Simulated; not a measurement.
**CdPS3 (C2/m): the dielectric response by several routes**

How strongly does CdPS3 (C2/m) screen? Routes: perturbation theory, a sum over states and the RPA step of G0W0.

Main program and level: unnamed code; linear response on LDA, plane waves, PAW.

Most raw output is cut from this account.

## 1. Starting point

The structure is monoclinic, space group C2/m (No. 12). Conventional cell: a = 6.112 Å, b = 10.588 Å, c = 6.714 Å, α = 90.00°, β = 107.34°, γ = 90.00°. Nearest to Cd lie 6 S at 2.67 to 2.68 Å. P has 3 S at 2.03 Å and 1 P at 2.23 Å nearest. Nearest to S lie 1 P at 2.03 Å and 2 Cd at 2.67 to 2.68 Å. S has 1 P at 2.03 Å and 2 Cd at 2.67 Å nearest. Farther neighbours and most contacts between anions are not listed.

The structure was relaxed with LDA. The runs that relaxed it are not among those shown.

## 2. Response to a homogeneous field

ε∞ sets how strongly the crystal screens. Perturbation theory gives it with local fields and without a sum over empty bands.

This step: dielectric response by perturbation theory, LDA, plane waves, PAW; PAW set soft_1.

File input.yaml:

```yaml
crystal:
  lattice:
    - [3.0560551965, -5.2941096503, -0.0068003025]
    - [3.0560551965, 5.2941096503, -0.0068003025]
    - [-1.9866538658, 0.0, 6.4138179339]
  atoms:
    - { symbol: Cd, position: [0.3322660722, 0.6677339278, 0.0] }
    - { symbol: Cd, position: [0.6677339278, 0.3322660722, 0.0] }
    - { symbol: P, position: [0.0566823479, 0.0566823479, 0.1739263278] }
    - { symbol: P, position: [0.9433176521, 0.9433176521, 0.8260736722] }
    - { symbol: S, position: [0.4036490254, 0.085201799, 0.2628025565] }
    - { symbol: S, position: [0.914798201, 0.5963509746, 0.7371974435] }
    - { symbol: S, position: [0.234917457, 0.234917457, 0.7408559568] }
    - { symbol: S, position: [0.765082543, 0.765082543, 0.2591440432] }
    - { symbol: S, position: [0.5963509746, 0.914798201, 0.7371974435] }
    - { symbol: S, position: [0.085201799, 0.4036490254, 0.2628025565] }
kpoints:
  mp_grid: { grid: [4, 4, 4] }
hamiltonian:
  xc: lda
  pseudopotentials: { kind: paw, paw: { folder: soft_1 }, xc_functional: pbe }
scf:
  occupations: { method: fixed }
dielectric: {}
```

Run with:

```console
$ dft run input.yaml --threads 24 --pin off --max-ram 82944MiB --backend cuda --events-out ev --progress --plain --runs-dir out --devices 1 --max-vram 78GiB
```

Wall time 13 s (1 × NVIDIA GB200 (shared by 2 runs) with 24 threads of Arm Neoverse V2, shared host); peak memory 3 GiB.

This step gave:

```yaml
stated_error_of_eps_infinity: 0.033
```

One over ε∞ averages 0.15, under the quarter of exact exchange in PBE0, which by this rule of thumb may open the gap too far.

High-frequency dielectric tensor:

```
 7.51  0.00 -0.06
 0.00  7.51  0.00
-0.06  0.00  5.20
```

Born effective charge (e), principal values of the symmetric part by kind of site:

| atom | atoms with these values | low | middle | high | mean |
| --- | --- | --- | --- | --- | --- |
| Cd1 | 2 | 1.46 | 2.94 | 2.95 | 2.45 |
| P3 | 2 | 0.75 | 3.08 | 3.10 | 2.31 |
| S5 | 4 | -2.70 | -1.33 | -0.71 | -1.58 |
| S7 | 2 | -2.68 | -1.32 | -0.79 | -1.60 |

In full for P3:

```
 3.09  0.00 -0.04
 0.00  3.08  0.00
-0.07  0.00  0.75
```

## 3. Independent-particle spectrum

The independent-particle spectrum shows where the oscillator strength lies, before excitons and local fields.

This step: independent-particle optics on LDA, plane waves, PAW; PAW set soft_1.

Changes to input.yaml since step 2:

```diff
@@ -23,2 +23,4 @@
   occupations: { method: fixed }
-dielectric: {}
+  n_extra_bands: 142
+output:
+  optics: { e_range: [0, 25], de: 0.1, sigma: 0.2 }
```

Elapsed: 17 s, on 1 × NVIDIA GB200 (shared by 2 runs) with 24 threads; peak memory 4.1 GiB; 3.1 min of CPU time.

This step gave:

```
ε∞ without local fields (xx, yy, zz)                                   : 8.421, 8.422, 6.774
electrons in the f-sum (xx, yy, zz)                                    : 60.19, 60.19, 59.89
bands in the explicit sum (the static value is completed to all bands) : 185
```

The sum gives ε∞ = 8.42 and 6.77 without local fields.

Independent particles, no local fields, Gaussian width 0.2 eV. Table of ε₂ by photon energy; read off at these points:

| photon energy (eV) | xx | yy | zz |
| --- | --- | --- | --- |
| 2.00 | 4.4e-4 | 0.00105 | 1.3e-4 |
| 2.50 | 0.299 | 0.353 | 0.101 |
| 3.00 | 2.65 | 2.34 | 1.33 |
| 3.50 | 10.7 | 10.6 | 4.43 |
| 3.90 | 15.6 | 16.0 | 5.49 |
| 4.00 | 15.3 | 15.9 | 5.72 |
| 4.50 | 10.6 | 10.7 | 7.59 |
| 5.00 | 9.20 | 9.66 | 9.02 |
| 5.50 | 9.16 | 9.01 | 9.09 |
| 5.90 | 10.8 | 10.4 | 6.86 |
| 6.00 | 10.6 | 10.2 | 6.90 |
| 6.50 | 9.83 | 10.4 | 11.3 |
| 6.60 | 9.83 | 9.84 | 11.9 |
| 7.00 | 7.80 | 7.66 | 8.89 |
| 7.50 | 6.94 | 7.40 | 6.56 |
| 8.00 | 6.14 | 5.66 | 6.95 |
| 8.50 | 5.18 | 4.88 | 5.62 |
| 9.00 | 3.59 | 3.73 | 4.20 |
| 9.50 | 3.03 | 3.18 | 3.71 |
| 10.00 | 3.03 | 3.21 | 3.30 |
| 10.50 | 2.83 | 2.81 | 2.78 |
| 11.00 | 2.25 | 2.22 | 2.66 |
| 11.50 | 1.72 | 1.74 | 2.08 |
| 12.00 | 1.51 | 1.54 | 1.47 |
| 12.50 | 1.31 | 1.26 | 1.43 |
| 13.00 | 1.05 | 1.09 | 1.60 |
| 13.50 | 1.06 | 1.06 | 1.59 |
| 14.00 | 1.03 | 1.02 | 1.23 |
| 14.50 | 0.789 | 0.805 | 0.921 |
| 15.00 | 0.632 | 0.621 | 0.952 |
| 15.50 | 0.635 | 0.632 | 0.876 |
| 16.00 | 0.592 | 0.599 | 0.783 |
| 16.50 | 0.504 | 0.492 | 0.783 |
| 17.00 | 0.416 | 0.416 | 0.653 |
| 17.50 | 0.409 | 0.409 | 0.540 |
| 18.00 | 0.377 | 0.402 | 0.502 |
| 18.50 | 0.370 | 0.362 | 0.432 |
| 19.00 | 0.368 | 0.347 | 0.383 |
| 19.50 | 0.337 | 0.310 | 0.311 |
| 20.00 | 0.303 | 0.286 | 0.279 |
| 20.50 | 0.274 | 0.291 | 0.295 |
| 21.00 | 0.237 | 0.249 | 0.256 |
| 21.50 | 0.225 | 0.216 | 0.244 |
| 22.00 | 0.231 | 0.221 | 0.242 |
| 22.50 | 0.231 | 0.234 | 0.249 |
| 23.00 | 0.240 | 0.242 | 0.230 |
| 23.50 | 0.210 | 0.224 | 0.205 |
| 24.00 | 0.178 | 0.172 | 0.185 |
| 24.50 | 0.183 | 0.182 | 0.187 |
| 25.00 | 0.187 | 0.184 | 0.191 |

Independent particles, no local fields, Gaussian width 0.2 eV. Table of loss function by photon energy; read off at these points:

| photon energy (eV) | xx | yy | zz |
| --- | --- | --- | --- |
| 2.0 | 4.2e-6 | 1.0e-5 | 0 |
| 3.0 | 0.0104 | 0.00947 | 0.0115 |
| 4.0 | 0.0528 | 0.0511 | 0.0467 |
| 5.0 | 0.0903 | 0.0891 | 0.0713 |
| 6.0 | 0.0924 | 0.0946 | 0.100 |
| 7.0 | 0.123 | 0.127 | 0.111 |
| 8.0 | 0.145 | 0.151 | 0.143 |
| 9.0 | 0.189 | 0.194 | 0.198 |
| 10.0 | 0.248 | 0.236 | 0.246 |
| 11.0 | 0.259 | 0.265 | 0.301 |
| 12.0 | 0.372 | 0.373 | 0.398 |
| 13.0 | 0.488 | 0.497 | 0.544 |
| 14.0 | 0.592 | 0.578 | 0.524 |
| 15.0 | 0.883 | 0.865 | 0.843 |
| 16.0 | 1.25 | 1.24 | 1.09 |
| 17.0 | 2.00 | 2.04 | 1.24 |
| 18.0 | 2.65 | 2.48 | 1.86 |
| 18.2 | 2.72 | 2.62 | 1.95 |
| 19.0 | 2.48 | 2.69 | 2.61 |
| 19.5 | 2.64 | 2.77 | 3.17 |
| 19.6 | 2.67 | 2.75 | 3.24 |
| 19.7 | 2.67 | 2.69 | 3.24 |
| 20.0 | 2.40 | 2.31 | 2.75 |
| 21.0 | 1.87 | 1.95 | 2.12 |
| 22.0 | 1.21 | 1.16 | 1.42 |
| 23.0 | 1.04 | 1.04 | 1.17 |
| 24.0 | 0.732 | 0.731 | 0.774 |
| 25.0 | 0.610 | 0.602 | 0.634 |

Independent particles, no local fields, Gaussian width 0.2 eV. Table of ε₁ by photon energy:

| photon energy (eV) | xx | yy | zz |
| --- | --- | --- | --- |
| 0.0 | 8.39 | 8.39 | 6.74 |
| 0.5 | 8.47 | 8.47 | 6.79 |
| 1.0 | 8.74 | 8.74 | 6.95 |
| 1.5 | 9.24 | 9.24 | 7.25 |
| 2.0 | 10.2 | 10.2 | 7.77 |
| 2.5 | 12.1 | 12.0 | 8.83 |
| 3.0 | 15.7 | 15.5 | 10.7 |
| 3.5 | 16.6 | 17.4 | 10.7 |
| 4.0 | 7.44 | 7.64 | 9.47 |
| 4.5 | 3.27 | 3.81 | 9.07 |
| 5.0 | 4.16 | 3.89 | 6.72 |
| 5.5 | 3.79 | 3.22 | 4.1 |
| 6.0 | 1.52 | 1.83 | 4.60 |
| 6.5 | 0.340 | -0.454 | 4.24 |
| 7.0 | -1.59 | -1.24 | -1.07 |
| 7.5 | -1.80 | -1.79 | -1.24 |
| 8.0 | -2.18 | -2.34 | -0.393 |
| 8.5 | -3.13 | -2.95 | -2.29 |
| 9.0 | -2.48 | -2.31 | -1.89 |
| 9.5 | -2.00 | -1.87 | -1.69 |
| 10.0 | -1.75 | -1.82 | -1.59 |
| 10.5 | -1.71 | -1.76 | -1.52 |
| 11.0 | -1.91 | -1.86 | -1.33 |
| 11.5 | -1.68 | -1.69 | -1.63 |
| 12.0 | -1.33 | -1.32 | -1.24 |
| 12.5 | -1.27 | -1.27 | -0.675 |
| 13.0 | -1.02 | -1.00 | -0.616 |
| 13.5 | -0.753 | -0.759 | -0.707 |
| 14.0 | -0.824 | -0.851 | -0.916 |
| 14.5 | -0.721 | -0.719 | -0.606 |
| 15.0 | -0.563 | -0.576 | -0.473 |
| 15.5 | -0.379 | -0.384 | -0.417 |
| 16.0 | -0.353 | -0.354 | -0.325 |
| 16.5 | -0.291 | -0.296 | -0.297 |
| 17.0 | -0.187 | -0.174 | -0.313 |
| 17.5 | -0.0588 | -0.0536 | -0.198 |
| 18.0 | -0.0120 | -0.0206 | -0.136 |
| 18.5 | 0.0659 | 0.0411 | -0.0895 |
| 19.0 | 0.115 | 0.0932 | -0.0172 |
| 19.5 | 0.120 | 0.126 | 0.0382 |
| 20.0 | 0.185 | 0.205 | 0.153 |
| 20.5 | 0.204 | 0.216 | 0.190 |
| 21.0 | 0.266 | 0.257 | 0.235 |
| 21.5 | 0.321 | 0.312 | 0.294 |
| 22.0 | 0.370 | 0.377 | 0.334 |
| 22.5 | 0.399 | 0.408 | 0.372 |
| 23.0 | 0.417 | 0.417 | 0.380 |
| 23.5 | 0.411 | 0.405 | 0.405 |
| 24.0 | 0.460 | 0.454 | 0.452 |
| 24.5 | 0.505 | 0.506 | 0.491 |
| 25.0 | 0.522 | 0.522 | 0.514 |

## 4. RPA screening from the G0W0 run

G0W0 replaces the xc potential by the self-energy, built once from these orbitals. Only a window of levels is corrected, while the sums run over the empty bands that the input names. This step takes PAW set soft_1 files.

This step: G0W0 on LDA, plane waves, PAW; PAW set soft_1.

Changes to input.yaml since step 3:

```diff
@@ -17,3 +17,3 @@
 kpoints:
-  mp_grid: { grid: [4, 4, 4] }
+  mp_grid: { grid: [4, 4, 2] }
 hamiltonian:
@@ -23,4 +23,7 @@
   occupations: { method: fixed }
-  n_extra_bands: 142
-output:
-  optics: { e_range: [0, 25], de: 0.1, sigma: 0.2 }
+gw:
+  n_empty_bands: 865
+  ecut_chi: 150.0
+  qp_bands: [v3, c3]
+  qp_kpoints: band_edges
+  screening: { model: contour_deformation }
```

The job ended after 22 s (1 × NVIDIA GB200 (shared by 2 runs) with 24 threads; peak memory 3.6 GiB; 68 s of CPU time).

This step gave:

| Item | Value |
| --- | --- |
| bands summed | 908 |
| RPA ε∞ on this mesh (eigenvalues) | 4.986, 7.268, 7.275 |
| plane waves in the screening matrix | 849 |
| G0W0 gap on the mesh | 3.010 eV |
| k of the valence top | -0.5, -0.5, 0 |
| k of the conduction bottom | 0, 0, 0 |
| starting gap on the mesh | 1.777 eV |
| least direct G0W0 gap on the computed points | 3.475 eV |

The gap on the mesh goes from 1.78 eV to 3.01 eV, a correction of +1.23 eV. Between the two edge states, bare exchange in place of the xc potential would open the gap by 7.35 eV, and correlation takes back 6.12 eV.

Mean over the mesh in bins of 0.25 1/Å. Static inverse dielectric function, diagonal against length of q+G:

| length of q+G (Å⁻¹) | static inverse dielectric function, diagonal |
| --- | --- |
| 0.30 | 0.167 |
| 0.56 | 0.229 |
| 0.76 | 0.273 |
| 1.02 | 0.344 |
| 1.27 | 0.413 |
| 1.51 | 0.484 |
| 1.75 | 0.544 |
| 1.99 | 0.606 |
| 2.25 | 0.662 |
| 2.50 | 0.711 |
| 2.75 | 0.752 |
| 2.99 | 0.787 |
| 3.25 | 0.819 |
| 3.50 | 0.845 |
| 3.75 | 0.869 |
| 3.99 | 0.890 |
| 4.25 | 0.908 |
| 4.50 | 0.924 |
| 4.75 | 0.937 |
| 5.00 | 0.949 |
| 5.25 | 0.959 |
| 5.50 | 0.967 |
| 5.75 | 0.973 |
| 6.00 | 0.979 |
| 6.20 | 0.982 |

## 5. The values together

Times are wall times on 1 × NVIDIA GB200 (shared by 2 runs) with 24 threads of Arm Neoverse V2, shared host, good to a factor of about two.

| method | mesh | ε∞, low | middle | high | mean | time |
| --- | --- | --- | --- | --- | --- | --- |
| perturbation theory (local fields and xc kernel) | 4×4×4 (response on 216 points) | 5.20 | 7.51 | 7.51 | 6.74 | 13 s |
| sum over states (no local fields) | 4×4×4 | 6.77 | 8.42 | 8.42 | 7.87 | 17 s |
| RPA with local fields, on the GW mesh | 4×4×2 | 4.99 | 7.27 | 7.27 | 6.51 | 22 s |

## 6. What came out

| Item | Value |
| --- | --- |
| perturbation theory (local fields and xc kernel) | 5.20, 7.51, 7.51 |
| sum over states (no local fields) | 6.77, 8.42, 8.42 |
| RPA with local fields, on the GW mesh | 4.99, 7.27, 7.27 |

Mean Born effective charge: Cd1 2.45, P3 2.31, S5 -1.58, S7 -1.60 e. The ε₂ (xx) has its highest peak at 3.9 eV. The loss function (xx) has its highest peak at 18.2 eV. The sum without local fields gives 7.87 in the mean against 6.74 by perturbation theory; local fields lower ε∞ and the xc kernel gives part of it back, though the sum also carries the error of its own mesh. The RPA values on the 4×4×2 mesh average 0.97 times those of perturbation theory (means 6.51 and 6.74, which can hide unlike anisotropies). Without the xc kernel RPA should lie a little lower, as the mean does. LDA usually puts the gap too low, which tends to raise ε∞. Ions are clamped, so the lattice part of the static constant is not in these numbers.

[Paths, hosts, dates, memory and timing lines, banners, echoed tables and standing remarks are left out of the program output.]

[Logs are printed without paths, hosts, clocks, repeated set-up lines and the standing remarks that a program may print on its own settings, such as how far it seeks lower states.]

[Runs of the session that timed out or met a known fault of the program may be left out.]

[Cells called generated may have been cut or substituted from an entry of the Crystallography Open Database or the Materials Project.]

[Hosts, paths, dates, database ids (printed as entryN), source tags and the programs' standing remarks are cut or masked in the printed files.]
